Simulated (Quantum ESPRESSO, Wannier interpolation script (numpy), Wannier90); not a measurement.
# Fe3Si: intrinsic Hall effects, part 3 of 4

Wanted: a Wannier model of Fe3Si with spin–orbit coupling, checked against the run, and its Hall response.

Quantum ESPRESSO and Wannier90; PBE, plane waves, spinors with spin–orbit coupling; Wannier interpolation.

So far. Step 2 (Self-consistent run): The run ends ferromagnetic, in the typed pattern.

The database entry behind the starting cell is an old determination (1945), so it need not match the best structure at ambient conditions.

## Step 9: Sums over the zone

Level of this step: Wannier interpolation of PBE plane-wave DFT on spinors with spin-orbit coupling, PseudoDojo norm-conserving fully relativistic potentials; rigid bands, intrinsic parts; majority spin along the axis (Wannier interpolation script (numpy)).

Now the model is summed over the zone. Several meshes show the convergence; the finer ones use the symmetry of the state to skip equivalent points.

A script takes Wannier90's subspace and gauge as they are, with no iterations of its own, and reads the exact spin matrices. Pairs of states closer than 0.02 eV are damped in the spin and orbital sums (the key broadening serves the optics alone). Meshes are rounded to multiples of the Wannier mesh, and the results are averaged over the point group, which imposes its zeros and equalities. Vectors are given as (σ_yz, σ_zx, σ_xy). The axis is that of the majority spin, which the programs print as a positive magnetization (up less down electrons); the magnetic moment of electrons points against their spin, so papers that count along it give the other sign.

Contents of berry.in:

```
seed = w
model = wannier90
reduce_mesh = true
fermi_energy = 17.66020
temperature = 300
threads = 4
electrons = 28
moments = -0.000 -0.000 2.600  -0.000 -0.000 1.471  -0.000 -0.000 1.471  -0.000 -0.000 -0.078
meshes = 20 20 20  44 44 44  64 64 64
outer_window = 6.01 60.82
frozen_window = 6.01 20.66
broadening = 0.05
plane = -0.5 -0.0 -0.5  1 0 0  0 0 1
plane_points = 61
node_window = 0.2
node_mesh = 10
```

Launch:

```
$ python berry.py berry.in
```

The program printed:

```text
Wannier interpolation of Berry-phase quantities

 bands 126, functions 62, k-points 64 (4 4 4), neighbours 8
 states in the outer window: 110 to 124; frozen: 32 to 38
 subspace: Omega_I = 37.6519 A^2 [...]; least singular value of the projections 2.49e-01; [...]; share on the trial orbitals 0.9704
 total spread 45.8766 A^2
   n      centre (A)                     spread (A^2)
   1    2.2139    2.8345    2.8059     0.8965
   2    3.4945    2.8208    2.8467     0.9227
   3    2.8092    2.8357    3.4455     0.8980
   4    2.8445    2.8259    2.1579     0.9223
   5    3.4435    2.8258    2.8377     0.8963
   6    2.1583    2.8321    2.8171     0.9200
[...]
sums are averaged over 16 operations of the point group (8 with time reversal)
 Fermi level of the model for 28 electrons at 300 K: 17.6849 eV (+25 meV from the typed one)
 model ready after 20 s

 anomalous Hall conductivity at the Fermi level (S/cm)
   mesh            T = 0: yz          zx          xy    |  T: yz          zx          xy       seconds   points summed
   20   20   20          0.0         0.0      -146.1  |         0.0         0.0      -185.7      20.8      8000
   44   44   44          0.0         0.0       -19.2  |         0.0         0.0      -213.5      21.4      8064
   64   64   64          0.0         0.0      -163.3  |         0.0         0.0      -199.3      57.1     22336
 mesh 20 20 20: spin Hall z:xy x:yz y:zx      42.8     184.6     286.3; orbital    1666.6    1668.2    1658.0; Nernst   0.000   0.000   0.468
 mesh 44 44 44: spin Hall z:xy x:yz y:zx      37.9     183.7     289.7; orbital    1671.8    1675.7    1665.6; Nernst   0.000   0.000   0.679
 mesh 64 64 64: spin Hall z:xy x:yz y:zx      40.7     180.3     289.9; orbital    1672.0    1676.0    1666.3; Nernst   0.000   0.000   0.651
 largest part removed by the averaging on the shifted mesh 20 20 20 (noise of model and mesh): ahc 48, shc 37, ohc 28

 at the Fermi level, T = 300 K: states below 28.000, density of states 3.032 /eV a cell
 anomalous Nernst conductivity yz zx xy (A/(m K)):     0.000     0.000     0.651
 plasma energies xx yy zz (eV):    4.292    4.292    4.301
 spin moment of the model (muB):    0.000    0.000    5.347
 orbital moment about the atoms (muB):   0.0000   0.0000   0.1297
 spin Hall conductivity ((hbar/e) S/cm); rows current, columns field
   x         0.0        0.0        0.0
             0.0        0.0      180.3
             0.0     -289.9        0.0
   y         0.0        0.0     -180.3
             0.0        0.0        0.0
           289.9        0.0        0.0
   z         0.0       40.7        0.0
           -40.7        0.0        0.0
             0.0        0.0        0.0
 orbital (atom-centred) Hall conductivity ((hbar/e) S/cm); rows current, columns field
   x         0.0        0.0        0.0
             0.0        0.0     1676.0
             0.0    -1666.3        0.0
   y         0.0        0.0    -1676.0
             0.0        0.0        0.0
          1666.3        0.0        0.0
   z         0.0     1672.0        0.0
         -1672.0        0.0        0.0
             0.0        0.0        0.0
[...]
curvature map on 61 x 61 points: largest |Omega| x y z (A^2)      258.3      682.2      237.3

 touching points of neighbouring bands within 0.2 eV: 38 found (37 s; the search isn't exhaustive)
    k (fractional)              lower band  E-EF (eV)  Chern number
   0.0209  -0.1974  -0.1901       26      -0.042 line or unresolved
   0.2327   0.0099   0.2463       26      -0.150 line or unresolved
   0.2202   0.2201   0.2163       27       0.155 line or unresolved
  -0.2795  -0.4983   0.2222       30      -0.008 line or unresolved
   0.4937  -0.2821   0.2095       30      -0.005 line or unresolved
   0.4239  -0.3557   0.0692       30       0.048 line or unresolved
   0.1602   0.3142   0.1592       27       0.122 line or unresolved
  -0.3623   0.4238   0.0596       30       0.046 line or unresolved
  -0.2160  -0.2161  -0.2122       27       0.168 line or unresolved
   0.3137   0.1611   0.1602       27       0.122 line or unresolved
   0.2885  -0.4879  -0.1964       30       0.001 line or unresolved
  -0.4998   0.2797  -0.2209       30      -0.008 line or unresolved
  -0.4245  -0.0594   0.3645       30       0.045 line or unresolved
  -0.0576  -0.4228   0.3664       30       0.045 line or unresolved
   0.4231   0.0572  -0.3661       30       0.046 line or unresolved
   0.0567   0.4227  -0.3664       30       0.046 line or unresolved
  -0.4233   0.2114  -0.3649       30       0.045 line or unresolved
   0.2116  -0.4230  -0.3620       30       0.044 line or unresolved
   0.4679   0.2174  -0.3151       29      -0.019 line or unresolved
   0.2050   0.4566  -0.3386       29      -0.003 line or unresolved
   0.2175   0.0037   0.0000       27       0.161 line or unresolved
  -0.2116   0.4222   0.3624       30       0.044 line or unresolved
   0.0035   0.2175  -0.0003       27       0.160 line or unresolved
  -0.4302  -0.1794   0.3905       29       0.056 line or unresolved
   0.4240  -0.2115   0.3643       30       0.044 line or unresolved
  -0.1507  -0.4001   0.4517       29       0.165 line or unresolved
  -0.2431  -0.4998   0.2570       29      -0.033 line or unresolved
  -0.4995  -0.2431   0.2574       29      -0.033 line or unresolved
  -0.3144  -0.1550  -0.1540       27       0.121 line or unresolved
  -0.0029  -0.0029   0.2195       27       0.146 line or unresolved
  -0.1578  -0.3145  -0.1570       27       0.121 line or unresolved
  -0.4808   0.2315  -0.2486       29      -0.029 line or unresolved
   0.2955   0.4824  -0.2233       30       0.005 line or unresolved
   0.2425   0.4955  -0.2615       29      -0.033 line or unresolved
   0.2409  -0.2504   0.4912       29      -0.034 line or unresolved
  -0.2582   0.2506   0.4914       29      -0.035 line or unresolved
  -0.4219  -0.1719   0.4061       29       0.080 line or unresolved
  -0.2112  -0.4624   0.3274       29      -0.011 line or unresolved

 done after 170 s
```

The job ended after 2.8 min (4 threads of Intel Xeon Platinum 8375C at 2.90GHz (Ice Lake), shared host; peak memory 0.93 GiB; 8.4 min of CPU time).

Counting electrons on the dense mesh moves the Fermi energy by +25 meV from the typed one; the mesh and smearing of the self-consistent run and the miss of the model all enter. All sums of the script use the moved value.

The model follows the run's bands within 1.5 eV of the Fermi energy to 8.6 meV r.m.s. and 75 meV at worst, inside the 50 and 400 meV that were set as limits.

On the meshes from coarse to fine the Hall conductivity along the spin axis at 300 K reads -186, -214 and -199 S/cm. The last step changes it by about 7 %.

On the meshes from coarse to fine the spin Hall component z:xy at 300 K reads 43, 38 and 41 (hbar/e) S/cm. The last step changes it by about 7 %.

T = 300 K, mesh [64, 64, 64]. Anomalous Hall conductivity, xy against shift of the Fermi energy, zero at the neutral filling:

```csv
shift of the Fermi energy (eV),"anomalous Hall conductivity, xy (S/cm)"
-1.50,85.6
-1.40,49.6
-1.30,-318
-1.20,-483
-1.10,-330
-1.00,-312
-0.90,-578
-0.80,-386
-0.65,-887
-0.55,-1399
-0.45,-1618
-0.35,-1141
-0.25,-342
-0.15,-201
-0.05,-178
0.00,-199
0.05,-266
0.15,-250
0.25,-134
0.35,-152
0.45,-120
0.55,-137
0.65,-148
0.80,-140
0.90,6.8
1.00,319
1.10,553
1.20,73.7
1.30,107
1.40,1188
1.50,829
```

T = 300 K, mesh [64, 64, 64]. Spin Hall conductivity, z:xy against shift of the Fermi energy, zero at the neutral filling:

shift of the Fermi energy (eV), spin Hall conductivity, z:xy ((hbar/e) S/cm) and a bar from the least value:
```
    -1.50       -174 ########
    -1.40       -105 ###########
    -1.30       -200 ########
    -1.20       -182 ########
    -1.10        -42 #############
    -1.00       -140 ##########
    -0.90       -429 
    -0.80       -215 #######
    -0.65       -155 #########
    -0.55        -99 ###########
    -0.45        459 #############################
    -0.35        478 ##############################
    -0.25        156 ###################
    -0.15         71 #################
    -0.05         35 ###############
     0.00         41 ################
     0.05         64 ################
     0.15         85 #################
     0.25        110 ##################
     0.35        115 ##################
     0.45         91 #################
     0.55         65 ################
     0.65         63 ################
     0.80         50 ################
     0.90        -50 #############
     1.00       -142 #########
     1.10         12 ###############
     1.20        169 ####################
     1.30         36 ###############
     1.40        242 ######################
     1.50        466 ##############################
```

Sign(Ω) log10(1 + |Ω|/Å²), Ω along z of the filled states over k along [1.0, 0.0, 0.0] and k along [0.0, 0.0, 1.0].

Values, 12 rows by 16 columns, each cell a mean:
```
-0.19 -0.06  0.19  0.15  0.10  0.05  0.02  0.01  0.02  0.03  0.05  0.11  0.14  0.09 -0.07 -0.20
 0.11  0.06  0.18  0.14  0.07  0.02  0.02  0.04  0.07  0.11  0.13  0.13  0.17  0.26  0.05  0.02
 0.14  0.15  0.13  0.13  0.11  0.06  0.02  0.28  0.40  0.24  0.11  0.10  0.12  0.15  0.20  0.12
 0.09  0.07  0.05  0.13 -0.27 -0.56 -0.31  0.35  0.26  0.33  0.23  0.09  0.10  0.11  0.14  0.11
 0.04  0.03  0.06  0.01 -0.57 -0.09  0.00  0.07  0.07  0.07  0.06  0.39  0.14  0.12  0.09  0.04
 0.02  0.02  0.08  0.25  0.32  0.02  0.07  0.07  0.08  0.08  0.07  0.31  0.45  0.10  0.03  0.02
 0.01  0.03  0.12  0.47  0.31  0.07  0.07  0.08  0.09  0.08  0.04  0.36  0.25  0.07  0.01  0.01
 0.04  0.08  0.13  0.16  0.42  0.08  0.08  0.07  0.08  0.02 -0.05 -0.55  0.00  0.05  0.03  0.04
 0.10  0.12  0.09  0.07  0.08  0.21  0.32  0.25  0.38 -0.26 -0.50 -0.25  0.14  0.07  0.07  0.08
 0.12  0.18  0.13  0.09  0.07  0.08  0.22  0.40  0.27  0.03  0.08  0.13  0.12  0.05  0.10  0.13
 0.01  0.05  0.25  0.14  0.11  0.11  0.09  0.06  0.04  0.04  0.05  0.07  0.07  0.08  0.04  0.10
-0.21 -0.08  0.06  0.14  0.13  0.06  0.03  0.01  0.01  0.03  0.05  0.08  0.12  0.20 -0.03 -0.18
```
Columns: k along [1.0, 0.0, 0.0] from -0.5 to 0.5; rows upwards: k along [0.0, 0.0, 1.0] from -0.5 to 0.5.

Touching points found near the Fermi energy:

```
     k1       k2        k3  lower band of the model  E - EF (eV)  Chern number (0: line or unresolved)
 0.0209  -0.1974   -0.1901                       26       -0.042                                     0
 0.2327   0.0099    0.2463                       26        -0.15                                     0
 0.2202   0.2201    0.2163                       27        0.155                                     0
-0.2795  -0.4983    0.2222                       30       -0.008                                     0
 0.4937  -0.2821    0.2095                       30       -0.005                                     0
 0.4239  -0.3557    0.0692                       30        0.048                                     0
 0.1602   0.3142    0.1592                       27        0.122                                     0
-0.3623   0.4238    0.0596                       30        0.046                                     0
 -0.216  -0.2161   -0.2122                       27        0.168                                     0
 0.3137   0.1611    0.1602                       27        0.122                                     0
 0.2885  -0.4879   -0.1964                       30        0.001                                     0
-0.4998   0.2797   -0.2209                       30       -0.008                                     0
-0.4245  -0.0594    0.3645                       30        0.045                                     0
-0.0576  -0.4228    0.3664                       30        0.045                                     0
 0.4231   0.0572   -0.3661                       30        0.046                                     0
 0.0567   0.4227   -0.3664                       30        0.046                                     0
-0.4233   0.2114   -0.3649                       30        0.045                                     0
 0.2116   -0.423    -0.362                       30        0.044                                     0
 0.4679   0.2174   -0.3151                       29       -0.019                                     0
  0.205   0.4566   -0.3386                       29       -0.003                                     0
 0.2175   0.0037         0                       27        0.161                                     0
-0.2116   0.4222    0.3624                       30        0.044                                     0
 0.0035   0.2175  -3.00e-4                       27         0.16                                     0
-0.4302  -0.1794    0.3905                       29        0.056                                     0
  0.424  -0.2115    0.3643                       30        0.044                                     0
-0.1507  -0.4001    0.4517                       29        0.165                                     0
-0.2431  -0.4998     0.257                       29       -0.033                                     0
-0.4995  -0.2431    0.2574                       29       -0.033                                     0
-0.3144   -0.155    -0.154                       27        0.121                                     0
-0.0029  -0.0029    0.2195                       27        0.146                                     0
-0.1578  -0.3145    -0.157                       27        0.121                                     0
-0.4808   0.2315   -0.2486                       29       -0.029                                     0
 0.2955   0.4824   -0.2233                       30        0.005                                     0
 0.2425   0.4955   -0.2615                       29       -0.033                                     0
 0.2409  -0.2504    0.4912                       29       -0.034                                     0
-0.2582   0.2506    0.4914                       29       -0.035                                     0
-0.4219  -0.1719    0.4061                       29         0.08                                     0
-0.2112  -0.4624    0.3274                       29       -0.011                                     0
```

Lorentzian half width 0.05 eV; sound only where both levels lie in the frozen window. Table of interband conductivity by photon energy:

| photon energy (eV) | Re xx = Re yy (S/cm) | Re zz (S/cm) | Re xy (S/cm) | Im xy (S/cm) |
| --- | --- | --- | --- | --- |
| 0.000 | 1891 | 1941 | -157 | 0 |
| 0.500 | 2251 | 2243 | -174 | 61 |
| 1.000 | 3725 | 3736 | -73 | -79 |
| 1.500 | 6902 | 6938 | -238 | 108 |
| 2.000 | 8169 | 8139 | -234 | -503 |
| 2.500 | 6330 | 6327 | 18 | -215 |
| 3.000 | 6218 | 6283 | 87 | -173 |
| 3.500 | 4777 | 4778 | 46 | -74 |
| 4.000 | 4053 | 4053 | 37 | -65 |
| 4.500 | 4597 | 4596 | 14 | -82 |
| 5.000 | 4920 | 4919 | 62 | -104 |
| 5.500 | 4722 | 4727 | 87 | -20 |
| 6.000 | 4831 | 4816 | 49 | 18 |

[end of part 3 of 4]

[Logs and program files are shortened in this print: banners, set-up blocks, solver, clock and traceback lines can be left out without a mark of their own.]

[Logs are printed without paths, hosts, clocks, repeated set-up lines and the standing remarks that a program may print on its own settings, such as how far it seeks lower states.]

[Hosts, paths, dates, database ids (printed as entryN), source tags and the programs' standing remarks are cut or masked in the printed files.]

[Where a cell is said to come from a database of computed structures, the database is the Materials Project.]

[Lattice constants of own cells that a recipe calls measured were typed without a cited source.]

[This study's Quantum ESPRESSO runs used version 7.5.]
